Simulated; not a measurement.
# C sheet: optical absorption

Aim: how much light one layer of C absorbs, and at which energies.

Main program and level: unnamed code; DFT, PBE, plane-wave PAW, default files, scalar-relativistic, independent-particle optical response without local fields.

### Step 1. Starting point

The cell holds 2 atoms: 2 C. Its edges and angles: a = 2.470 Å, b = 2.470 Å, c = 23.868 Å, α = 90.0°, β = 90.0°, γ = 60.0°. It derives from C. One layer cut from layered C. Vacuum lies along c. The height across the vacuum is the one that the program set for its solve, not the one typed.

### Step 2. Relaxation

The structure was built or cut out here, so it is relaxed before any spectrum is computed.

This step: DFT, PBE, plane-wave PAW, default files, scalar-relativistic, relaxation.

Contents of input.yaml:

```yaml
crystal:
  lattice:
    - [2.47, 0.0, 0.0]
    - [1.235, 2.13908275, 0.0]
    - [0.0, 0.0, 16.03395]
  atoms:
    - { symbol: C, position: [0.0, 0.0, 0.49894131] }
    - { symbol: C, position: [0.66666667, 0.66666667, 0.50105869] }
  periodic: [true, true, false]
kpoints:
  mp_grid: { grid: [10, 10, 1] }
scf:
  occupations: { method: fermi_dirac, width: 0.05 }
hamiltonian:
  xc: pbe
  pseudopotentials: { kind: paw }
output:
  forces: true
  stress: true
relax:
  f_tol: 0.02
  max_steps: 50
  cell: {}
```

On the command line:

```console
dft run input.yaml --threads 4 --pin off --max-ram 8192MiB --backend cpu --events-out ev --progress --plain --runs-dir out
```

Numbers of over 12 decimals in the logs are rounded to 6 here.

Output:

```text
Warning: crystal.periodic: the lattice vector that does not repeat stood 0.000° off the slab's normal, 16.034 Å along it as the deck builds it. The run solves the slab on a vector along the normal, 23.868 Å long, with every atom where it was (on the deck's vector they left 16.00 Å outside them, and the widest stretch free of ions among them is 0.03 Å). A fractional position that the run reports is one of the run's ce [...]
crystal.periodic: the lattice vector that does not repeat stood 0.000° off the slab's normal, 16.034 Å along it as the deck builds it. The run solves the slab on a vector along the normal, 23.868 Å long, with every atom where it was (on the deck's vector they left 16.00 Å outside them, and the widest stretch free of ions among them is 0.03 Å). A fractional position that the run reports is one of the run's cell, which [...]
Engine: dft, aarch64-unknown-linux-gnu
Pseudopotentials: kind: paw
Pseudopotential: C, paw, valence charge 4, recommended cutoff 420 eV (normal), C.paw
Functional definition: PBE
  parameter kappa = 0.804
  parameter beta = 0.066725
  exchange = pbe_x(kappa = kappa, mu = beta*pi^2/3)
  correlation = pbe_c(beta = beta)
Crystal: 2 atoms, lattice volume = 126.107 Å³
Basis set: ecut = 420 eV, 2365 PW (Γ), exchange–correlation on 36×36×320 points (8 copies of the dense FFT grid, shifted against one another)
Bands: 8, of which v1, the nominal top of the filled ones, is band 4 counted from 1 (3 counted from 0)
Symmetry: 12 space group operations
Space group: P-3m1 (ITA 164), of the structure as read, at distance tolerance 5.0e-5 Å
k-points: 14 of 100
Non-local potential: C, projectors of the file, l = 0: 2, l = 1: 2, l = 2: 1
PAW form: soft (Blöchl's): semilocal exchange-correlation on the pseudo side does not see the compensation charge
PAW one-centre angular grid: C, 110 points (default); XC on 64 Gauss nodes
Initial density: superposition of atomic densities (neutral atoms: chi_scale 0, normalization atom), corrected by the library's trained network
Initial wavefunctions: pseudopotential atomic-orbital guess
Functional: x = pbe(κ = 0.804, μ = 0.219515), c = pbe(β = 0.066725)
SCF iter   1: F=—  HF=-501.880021 eV  |F-HF|=—  |Δ(HF+E_count)|=         —  Δρ=1.61e-3  dr2=2.84e-3  ethr=1.77e-3  ⟨swp⟩=8.2  Hψ=1091  notcnv=0
preconditioner: auto → none  [insulator: Δε(μ)=2.021 eV  Ē_g=16.243 eV  σ=0.050 eV  W_gap=1.00  n_scr=12 (ndim 8)  ℏωp=9.4 eV  f_vac=0.814  D(μ)=0.00/eV (n_scr^D=0)  ε∞_Penn≈1.3]
SCF iter   2: F=—  HF=-501.879536 eV  |F-HF|=—  |Δ(HF+E_count)|=   4.86e-4  Δρ=7.46e-4  dr2=3.49e-4  ethr=3.55e-5  ⟨swp⟩=2.9  Hψ=350  notcnv=0
SCF iter   3: F=—  HF=-501.879711 eV  |F-HF|=—  |Δ(HF+E_count)|=   1.75e-4  Δρ=1.44e-4  dr2=8.80e-6  ethr=4.36e-6  ⟨swp⟩=3.9  Hψ=265  notcnv=0
SCF iter   4: F=—  HF=-501.879813 eV  |F-HF|=—  |Δ(HF+E_count)|=   1.02e-4  Δρ=2.56e-5  dr2=6.23e-7  ethr=1.10e-7  ⟨swp⟩=3.6  Hψ=284  notcnv=0
iter 5 did not close the SCF: its close was put off for the readings that it lacked (scf_convergence_deferred on its scf_iter line)
SCF iter   5: F=-501.879815 eV  HF=-501.879815 eV  |F-HF|=2.59e-8  |Δ(HF+E_count)|=   2.47e-6  Δρ=4.07e-6  dr2=1.38e-8  ethr=7.79e-9  ⟨swp⟩=3.4  Hψ=261  notcnv=0
SCF iter   6: F=-501.879815 eV  HF=-501.879815 eV  |F-HF|=5.46e-11  |Δ(HF+E_count)|=   2.85e-8  Δρ=2.69e-7  dr2=5.89e-11  ethr=1.72e-10  ⟨swp⟩=3.2  Hψ=484  notcnv=0
SCF 1 converged in 6 iterations: F = -501.879815 eV  dr2 = 5.89e-11
  greatest PAW one-centre occupation: 0.671 electrons in one spin orbital (limit 2), on the C atom at site 1 (counted from 0), in its partial waves of l = 0
relax step   1: F+E_penalty+E_count = -501.87981515 eV  Δ(F+E_penalty+E_count) = +0.000e0 eV  max|allowed force component| = 5.715e-1 eV/Å  Δτ_max = 0.0000 Å  P = -0.615 N/m  Ω = 126.107 Å³  fix = [c, alpha, beta]  reactions: c -0.000 N/m  (6 SCF iters, dr2 threshold 1.00e-7 eV, accepted)
Crystal: 2 atoms, lattice volume = 126.014 Å³
Initial density: handed on by an earlier stage of this run
Initial wavefunctions: those handed on with the density
iter 1 solved again at ethr=1.96e-5 eV; its pass at ethr=3.10e-3 eV (dr2=1.57e-3 eV) is discarded
SCF iter   1: F=—  HF=-501.888802 eV  |F-HF|=—  |Δ(HF+E_count)|=         —  Δρ=2.07e-3  dr2=1.56e-3  ethr=1.96e-5  ⟨swp⟩=3.0  Hψ=1036  notcnv=0
preconditioner: auto → none  [insulator: Δε(μ)=2.028 eV  Ē_g=16.216 eV  σ=0.050 eV  W_gap=1.00  n_scr=12 (ndim 8)  ℏωp=9.4 eV  f_vac=0.822  D(μ)=0.00/eV (n_scr^D=0)  ε∞_Penn≈1.3]
SCF iter   2: F=—  HF=-501.888596 eV  |F-HF|=—  |Δ(HF+E_count)|=   2.06e-4  Δρ=9.02e-4  dr2=2.48e-4  ethr=1.95e-5  ⟨swp⟩=1.6  Hψ=122  notcnv=0
SCF iter   3: F=—  HF=-501.888647 eV  |F-HF|=—  |Δ(HF+E_count)|=   5.12e-5  Δρ=1.08e-4  dr2=6.77e-6  ethr=3.10e-6  ⟨swp⟩=2.6  Hψ=175  notcnv=0
SCF iter   4: F=—  HF=-501.888649 eV  |F-HF|=—  |Δ(HF+E_count)|=   2.24e-6  Δρ=6.14e-5  dr2=2.93e-6  ethr=8.47e-8  ⟨swp⟩=3.3  Hψ=199  notcnv=0
SCF iter   5: F=—  HF=-501.888648 eV  |F-HF|=—  |Δ(HF+E_count)|=   9.89e-7  Δρ=2.82e-5  dr2=5.94e-7  ethr=3.66e-8  ⟨swp⟩=2.1  Hψ=141  notcnv=0
SCF iter   6: F=-501.888648 eV  HF=-501.888648 eV  |F-HF|=5.63e-9  |Δ(HF+E_count)|=   2.09e-7  Δρ=3.89e-6  dr2=1.09e-8  ethr=2.50e-9  ⟨swp⟩=5.9  Hψ=410  notcnv=0
SCF 2 converged in 6 iterations: F = -501.888648 eV  dr2 = 1.09e-8
relax step   2: F+E_penalty+E_count = -501.88864803 eV  Δ(F+E_penalty+E_count) = -8.833e-3 eV  max|allowed force component| = 1.869e-1 eV/Å  Δτ_max = 0.0225 Å  P = -0.460 N/m  Ω = 126.014 Å³  energy of the carried Pulay correction = +4.173e-5 eV  fix = [c, alpha, beta]  reactions: c -0.000 N/m  (6 SCF iters, dr2 threshold 2.00e-7 eV, accepted)
Crystal: 2 atoms, lattice volume = 125.543 Å³
iter 1 solved again at ethr=5.93e-6 eV; its pass at ethr=3.10e-3 eV (dr2=4.74e-4 eV) is discarded
SCF iter   1: F=—  HF=-501.890123 eV  |F-HF|=—  |Δ(HF+E_count)|=         —  Δρ=6.92e-4  dr2=3.95e-4  ethr=5.93e-6  ⟨swp⟩=3.2  Hψ=881  notcnv=0
preconditioner: auto → none  [insulator: Δε(μ)=2.038 eV  Ē_g=16.272 eV  σ=0.050 eV  W_gap=1.00  n_scr=12 (ndim 8)  ℏωp=9.4 eV  f_vac=0.822  D(μ)=0.00/eV (n_scr^D=0)  ε∞_Penn≈1.3]
SCF iter   2: F=—  HF=-501.889989 eV  |F-HF|=—  |Δ(HF+E_count)|=   1.35e-4  Δρ=2.58e-4  dr2=3.15e-5  ethr=4.94e-6  ⟨swp⟩=2.9  Hψ=176  notcnv=0
SCF iter   3: F=—  HF=-501.889983 eV  |F-HF|=—  |Δ(HF+E_count)|=   5.17e-6  Δρ=5.26e-5  dr2=7.31e-7  ethr=3.94e-7  ⟨swp⟩=2.9  Hψ=189  notcnv=0
SCF iter   4: F=-501.889984 eV  HF=-501.889984 eV  |F-HF|=1.35e-9  |Δ(HF+E_count)|=   6.32e-7  Δρ=5.31e-6  dr2=1.42e-8  ethr=2.50e-9  ⟨swp⟩=6.1  Hψ=433  notcnv=0
SCF 3 converged in 4 iterations: F = -501.889984 eV  dr2 = 1.42e-8
  greatest PAW one-centre occupation: 0.673 electrons in one spin orbital (limit 2), on the C atom at site 1 (counted from 0), in its partial waves of l = 0
relax step   3: F+E_penalty+E_count = -501.88998411 eV  Δ(F+E_penalty+E_count) = -1.336e-3 eV  max|allowed force component| = 2.426e-3 eV/Å  Δτ_max = 0.0056 Å  P = +0.325 N/m  Ω = 125.543 Å³  energy of the carried Pulay correction = +2.543e-4 eV  fix = [c, alpha, beta]  reactions: c +0.000 N/m  (4 SCF iters, dr2 threshold 2.00e-7 eV, accepted)
[...]
relax step   4: F+E_penalty+E_count = -501.88997565 eV  Δ(F+E_penalty+E_count) = +8.461e-6 eV  max|allowed force component| = 1.191e-4 eV/Å  Δτ_max = 0.0001 Å  P = -0.012 N/m  Ω = 125.744 Å³  energy of the carried Pulay correction = +1.637e-4 eV  fix = [c, alpha, beta]  reactions: c -0.000 N/m  (3 SCF iters, dr2 threshold 2.00e-7 eV, accepted)
Initial wavefunctions: pseudopotential atomic-orbital guess (no wavefunctions were taken with the density)
iter 1 solved again at ethr=2.71e-7 eV; its pass at ethr=3.10e-3 eV (dr2=2.17e-5 eV) is discarded
SCF iter   1: F=—  HF=-501.889829 eV  |F-HF|=—  |Δ(HF+E_count)|=         —  Δρ=1.19e-5  dr2=5.40e-8  ethr=2.71e-7  ⟨swp⟩=4.8  Hψ=1568  notcnv=0
preconditioner: auto → none  [insulator: Δε(μ)=2.034 eV  Ē_g=16.228 eV  σ=0.050 eV  W_gap=1.00  n_scr=12 (ndim 8)  ℏωp=9.4 eV  f_vac=0.822  D(μ)=0.00/eV (n_scr^D=0)  ε∞_Penn≈1.3]
SCF iter   2: F=—  HF=-501.889828 eV  |F-HF|=—  |Δ(HF+E_count)|=   1.98e-7  Δρ=5.86e-6  dr2=1.27e-8  ethr=6.75e-10  ⟨swp⟩=2.7  Hψ=183  notcnv=0
SCF iter   3: F=—  HF=-501.889828 eV  |F-HF|=—  |Δ(HF+E_count)|=   1.44e-8  Δρ=2.79e-7  dr2=2.98e-11  ethr=1.59e-10  ⟨swp⟩=2.3  Hψ=174  notcnv=0
SCF iter   4: F=-501.889828 eV  HF=-501.889828 eV  |F-HF|=3.13e-12  |Δ(HF+E_count)|=  2.59e-11  Δρ=5.35e-8  dr2=1.10e-12  ethr=1.00e-12  ⟨swp⟩=8.8  Hψ=576  notcnv=0
SCF 5 converged in 4 iterations: F = -501.889828 eV  dr2 = 1.10e-12
relax step   5: F+E_penalty+E_count = -501.88982847 eV  Δ(F+E_penalty+E_count) = +1.472e-4 eV  max|allowed force component| = 1.217e-4 eV/Å  Δτ_max = 0.0000 Å  P = -0.017 N/m  Ω = 125.744 Å³  fix = [c, alpha, beta]  reactions: c -0.000 N/m  stress off target by 1.71e-2 N/m on what of the cell is left free  SCF on the basis re-selected at this cell (its energy is not comparable with the rows above)  (4 SCF iters)
basis re-selected at this cell: Δ(F+E_penalty+E_count) = +1.472e-4 eV, ΔP = -0.006 N/m vs the last step (what re-selecting the basis moved, of the pressure what is left beyond the Pulay correction that the steps carried, after the strain that the cell walked since its last selection, with what the two solves' SCF thresholds leave and, on support functions, any second-order correction that the steps lacked; it is no m [...]
SCF converged after 4 iterations
Free energy (F): -501.889828 eV
Harris-Foulkes:  -501.889828 eV  (|F-HF|=3.13e-12)
Internal energy: -501.889828 eV  (E = F + TS)
E sigma→0 (E₀):  -501.889828 eV
Fermi energy:    -4.253787 eV
--- Per-component energies (eV) ---
  E_band       = -107.165243
  E_kinetic    = 181.597619
  E_local      = -6158.972615  (includes V_loc(G=0)·N_el)
  E_nonlocal   = 54.567291
  E_hartree    = 2973.984807
  E_xc         = -95.914531
  E_vxc        = -118.733161  (∫ρ·V_xc dr)
  E_paw        = -198.677169  (= ΣΔE_a)
  E_vpaw       = -13.594024  (= ΣTr[D̂ρ^β])
  E_aug_tail   = 0.000015  (compensation charges beyond the density's cutoff)
  E_ewald      = 2741.524753
  E_smearing   = -0.000000  (= −TS)
  E_closure    = -0.000000  (closes the sum)
  Σ components = -501.889828   (vs F -501.889828, Δ=0.00e0)
--- Forces (eV/Å), atoms counted from 1 ---
  atom   1  C     -0.00000000    -0.00000000    -0.00012165
  atom   2  C     -0.00000000     0.00000000     0.00012165
  max |Σ_I F_I| component: 7.40e-17 eV/Å
--- 2D stress c σ (N/m, compression-positive) ---
       -0.017058      -0.000000      -0.000000
       -0.000000      -0.017058       0.000000
       -0.000000       0.000000      -0.000000
  P = ½ c Tr σ = -0.0171 N/m
--- Relaxed structure (4 steps of the walk, 4 accepted, 1 SCFs on fresh bases) ---
  F+E_penalty+E_count = -501.88982847 eV   max|allowed force component| = 1.217e-4 eV/Å   (the final SCF, on the basis selected at the relaxed cell)
  cell:  # Å, volume = 125.7437 Å³
    - [2.466441, 0.0, 0]
    - [1.233220, 2.136001, 0]
    - [0, 0, 23.867900]
  atoms:
    - { symbol: C, position: [-5.887036584750134e-17, -1.503427026299576e-17, 0.335890] }
    - { symbol: C, position: [0.666667, 0.666667, 0.335889] }
```

The job ended after 1.4 s (4 threads of Arm Neoverse V2, shared host; peak memory 0.32 GiB; 4.4 s of CPU time).

With the open boundary the program solves in a cell lengthened to 23.9 Å along the normal; volumes below are of that cell.

Relaxation path:

```csv
step,energy less that of the first step (eV),largest force component (eV/Å),volume (Å³)
1,0.0000,0.5715,126.11
2,-0.0088,0.1869,126.01
3,-0.0102,0.0024,125.54
4,-0.0102,0.0001,125.74
5*,-0.0100,0.0001,125.74
```

Relaxation steps marked * repeat the geometry before them on a plane-wave basis chosen anew for their cell, so energy and pressure can jump there.

The run keeps the 12 symmetry operations that it works with, so distortions that break them were not tested.

| cell as run | before | after | change |
| --- | --- | --- | --- |
| a (Å) | 2.470 | 2.466 | -0.1 % |
| b (Å) | 2.470 | 2.466 | -0.1 % |

The atoms that moved most (Å, along periodic axes as changes of fractional coordinates times the final cell, across vacuum about the mean position):

```
atom     dx     dy      dz  length
  C1  0.000  0.000   0.017   0.017
  C2  0.000  0.000  -0.017   0.017
```

Final coordinates:

```
C
1.0
     2.46644    0.00000    0.00000
     1.23322    2.13600    0.00000
     0.00000    0.00000   23.86790
C
2
Direct
  0.00000 0.00000 0.33589
  0.66667 0.66667 0.33589
```

The relaxation ends with a largest force component of 1.2e-4 eV/Å.

### Step 3. Ground state and bands

First the ground state: is it a metal or has it a gap?

This step: DFT, PBE, plane-wave PAW, default files, scalar-relativistic, ground state.

The cell differs from the one that the last finished run ended in (c 23.868 → 15.000 Å).

Contents of input.yaml:

```yaml
crystal:
  lattice:
    - [2.4664409837, 0.0, 0.0]
    - [1.2332204918, 2.1360005488, 0.0]
    - [0.0, 0.0, 15.0]
  atoms:
    - { symbol: C, position: [0.0, 0.0, 0.5000002411] }
    - { symbol: C, position: [0.6666666667, 0.6666666667, 0.4999997589] }
kpoints:
  mp_grid: { grid: [10, 10, 1] }
  band_path:
    path:
      - [0.0, 0.0, 0.0]
      - [0.0, -0.5, 0.0]
      - [0.33333333, -0.33333333, 0.0]
      - [0.0, 0.0, 0.0]
    npoints: 20
scf:
  occupations: { method: fermi_dirac, width: 0.05 }
  n_extra_bands: 6
hamiltonian:
  xc: pbe
  pseudopotentials: { kind: paw }
output:
  forces: true
  stress: true
  populations: true
  write_bands: true
  write_density: true
  write_potential: true
  elf: true
  volumetric_format: npy
```

Output:

```text
Warning: the atoms were moved onto the symmetric positions of the space group found under crystal.symmetry.tolerance 1.0e-5 (fractional; no operation is sought that the atoms, as they stand in a round, miss by more than twice it, and no atom is moved by as much as it), and the run uses the moved positions. Before a round's move an operation carried an atom to 7.23e-6 Å from where it should land, the largest such dist [...]
[...]
Crystal: 2 atoms, lattice volume = 79.025 Å³
Basis set: ecut = 420 eV, 1485 PW (Γ), exchange–correlation on 36×36×216 points (8 copies of the dense FFT grid, shifted against one another)
Bands: 10, of which v1, the nominal top of the filled ones, is band 4 counted from 1 (3 counted from 0)
Symmetry: 24 space group operations
[...]
k-points: 14 of 100
[...]
SCF iter   1: F=—  HF=-501.889703 eV  |F-HF|=—  |Δ(HF+E_count)|=         —  Δρ=1.99e-3  dr2=2.77e-3  ethr=1.77e-3  ⟨swp⟩=5.7  Hψ=980  notcnv=0
[...]
SCF iter   6: F=-501.889784 eV  HF=-501.889784 eV  |F-HF|=8.83e-11  |Δ(HF+E_count)|=   3.24e-8  Δρ=2.61e-7  dr2=1.14e-10  ethr=7.09e-11  ⟨swp⟩=12.1  Hψ=1047  notcnv=0
SCF 1 converged in 6 iterations: F = -501.889784 eV  dr2 = 1.14e-10
[...]
NSCF: frozen V_eff on 61 k-points
SCF converged after 6 iterations
Free energy (F): -501.889784 eV
[...]
Internal energy: -501.889784 eV  (E = F + TS)
E sigma→0 (E₀):  -501.889784 eV
Fermi energy:    -1.736919 eV
[...]
--- Stress (GPa, compression-positive) ---
       -0.010823      -0.000000       0.000000
       -0.000000      -0.010823       0.000000
        0.000000       0.000000       0.004668
  P = ⅓ Tr σ = -0.0057 GPa (-0.057 kbar)
--- Band table (eV; the first three rows and the last of 14) ---
[...]
--- Löwdin populations: 2 sites ---
  site symbol       q [e]
     0      C      3.9574
     1      C      3.9574
  spilling = 0.010658 (of n_electrons = 8.000000)
```

Wall time 0.65 s (4 threads); peak memory 0.29 GiB; 2.1 s of CPU time.

Reading the cycles: dr2 is the Hartree energy of the density residual (eV), the measure of convergence; HF is the Harris–Foulkes estimate of the energy, which meets the free energy F at convergence.

Read-outs, printed or worked out from the files:

| Quantity | Value |
| --- | --- |
| free energy | -501.8898 eV |
| Fermi energy | -1.737 eV |
| electrons | 8 |
| symmetry operations | 24 |
| gap on the path | 0 eV |

There are states at the Fermi level within the smearing, so the occupations stay smeared and the carriers get a Drude term.

Electronic bands along the path, in eV, zero at the Fermi level; # counts the bands kept:

```
  point      #1      #2     #3    #4     #5     #6     #7
      Γ   -7.61   -3.04  -3.04  3.25   4.15   4.70   6.55
halfway   -7.43   -5.88  -5.05  5.26   6.15   6.74   7.26
      M  -13.24   -6.43  -2.35  1.69   7.37  11.11  11.26
halfway  -12.84   -8.24  -1.76  1.46   9.91  11.61  11.67
      K  -12.60  -10.56   0.01  0.01  10.62  12.88  12.88
halfway   -7.77   -6.42  -5.32  5.93   6.37   6.83   7.42
      Γ   -7.61   -3.04  -3.04  3.25   4.15   4.70   6.55
```

The electronic bands as a text plot (rows in eV, shown from -8.0 to 8.0 only):

```
    7.7 |****** *** ************                 ***** ***  *****
    7.0 |   ****   *** *                          *  **   ****
    6.3 |***     ******                            ******     ***
    5.7 |      **** **                             *********
    5.0 |******** **  *                           *    * ********
    4.3 |****** **     *                         *      **  *****
    3.7 |  *****        *                       *         *****
    3.0 |**              *                     *               **
    2.3 |                 **                 **
    1.7 |                   ********        *
    1.0 |                           ***    *
    0.3 |                              ****
   -0.3 |                              ** *
   -1.0 |                            **    *
   -1.7 |                         ***       *
   -2.3 |                   ******           **
   -3.0 |****             **                   **             ***
   -3.7 |   ****        **                       *          ***
   -4.3 |     * **     *                          *      ****
   -5.0 |      *  *****                            ***  ****
   -5.7 |       *  *****                              ***
   -6.3 |        **     ********                     * **
   -7.0 |    **** *             *                  ** *  ****
   -7.7 |****      *             **              **  *       ****
         Γ                   M           K                      Γ
```

ELF in the ca plane at fractional y = 0.667, with atoms of C within 0.2 Å of it. It is the smooth field of the valence electrons, not physical close to the nuclei.

Ten even steps from '0' (0.00) to '9' (0.78), each cell a mean:
```
000000000000000013689997420000000000000000
000000000000000014785478520000000000000000
000000000000000014773158631000000000000000
000000000000000013687688520000000000000000
000000000000000002589997410000000000000000
000000000000000001468875310000000000000000
000000000000000001366765210000000000000000
000000000000000002478986310000000000000000
```
Atoms in or near the plane, at fractional coordinates: C at (0.50, 0.67).

Valence density in the ca plane at fractional y = 0.667, with atoms of C within 0.2 Å of it. It is the smooth field of the valence electrons, not physical close to the nuclei.

Ten steps, logarithmic in the rise over the least value, from '0' (0.0 e/Å³) to '9' (1.8 e/Å³), each cell a mean:
```
000000000000000013579986420000000000000000
000000000000000013589997420000000000000000
000000000000000013589997421000000000000000
000000000000000013589996420000000000000000
000000000000000012578986420000000000000000
000000000000000012468875320000000000000000
000000000000000012468875310000000000000000
000000000000000012468876320000000000000000
```
Atoms in or near the plane, at fractional coordinates: C at (0.50, 0.67).

(Part 1 of 2 ends here.)

[Logs are printed without paths, hosts, clocks, repeated set-up lines and the standing remarks that a program may print on its own settings, such as how far it seeks lower states.]

[Hosts, paths, dates, database ids (printed as entryN), source tags and the programs' standing remarks are cut or masked in the printed files.]
